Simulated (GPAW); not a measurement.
Computed results, one entry a study.

## FeS2 (Pa-3): the S K absorption edge

It takes space group Pa-3 (No. 205, cubic). The conventional cell has a = 5.418 Å, b = 5.418 Å, c = 5.418 Å, α = 90.00°, β = 90.00°, γ = 90.00°. Fe has 6 S at 2.26 Å nearest. Nearest to S lie 1 S at 2.16 Å and 3 Fe at 2.26 Å. Farther neighbours and most contacts between anions are not listed.

| Item | Value |
| --- | --- |
| method | X-ray absorption from dipole matrix elements to empty bands, plane-wave PAW PBE (and 1 further level or step) |
| program | GPAW 26.7.0 |
| settings of one run | absorber element S, edge K, core hole FCH, cutoff 430 eV, 3×3×3 k-mesh, smearing width 0.02 eV, collinear spin, charge keyword 0 e, hole distance 5.418 Å, k mesh spectrum 3×3×3, empty bands 118, core width tabulated 0.59 eV, starting moments 4 4 4 4 0 0 0 0 0 0 0 0 μB |
| cost | 6 runs, 16 min in all on 2 MPI ranks of Arm Neoverse V2, shared host (the runs of this entry) |
| notes | The holes are only 5.4 Å apart, so the shape is probably not converged with cell size; no larger cell was run here. The mesh is coarse (0.39 Å⁻¹ between points), so small maxima may be mesh ripples. The structure is a published determination, not relaxed. |
| absorber and edge | S K, atom 5 of the ground-state input (counted from 1) |
| surroundings | 1 S at 2.16 Å and 3 Fe at 2.26 Å (distorted tetrahedral, site symmetry 3) |
| highest intensity below 16 eV | 1.3 eV above the zero, height 3.21 |
| photon energy of the zero (spin-polarised hole, raw) | 2466.5 eV (uncertain by a few eV) |

The S K edge of atom 5, with 1 S at 2.16 Å and 3 Fe at 2.26 Å (distorted tetrahedral, site symmetry 3), has its highest intensity of the first 16 eV at 1.3 eV above the zero, near 2468 eV in photon energy (uncertain by a few eV), 3.2 times the mean level of the first 20 eV (Gaussian full width 0.9 eV up to 4 eV, rising linearly to 3.5 eV at 25 eV). With each curve scaled to its own mean, the area from −2 to 6 eV with the hole is 6.9 against 7.5, and the centre of weight from −1 to 20 eV moves by +0.1 eV (first and strongest maxima below 20 eV: 2.4 eV (3.95), 8.5 eV (1.00) and 14.5 eV (1.04) without the hole, 1.3 eV (3.21), 8.7 eV (1.05) and 14.4 eV (1.07) with it): the weight at the onset falls, probably as the absorber's own filled states drop away from the neighbours' empty ones and mix less with them.

[Hosts, paths, dates, database ids (printed as entryN), source tags and the programs' standing remarks are cut or masked in the printed files.]

[Lists of maxima count a maximum above −3 eV only where it reaches 4 % of the highest in the window and stands out from its surroundings by 2 % of it (1.5 % where it reaches 55 %); shoulders and weaker maxima are passed over, and of the rest the first, up to two pre-edge ones and the few strongest are named.]
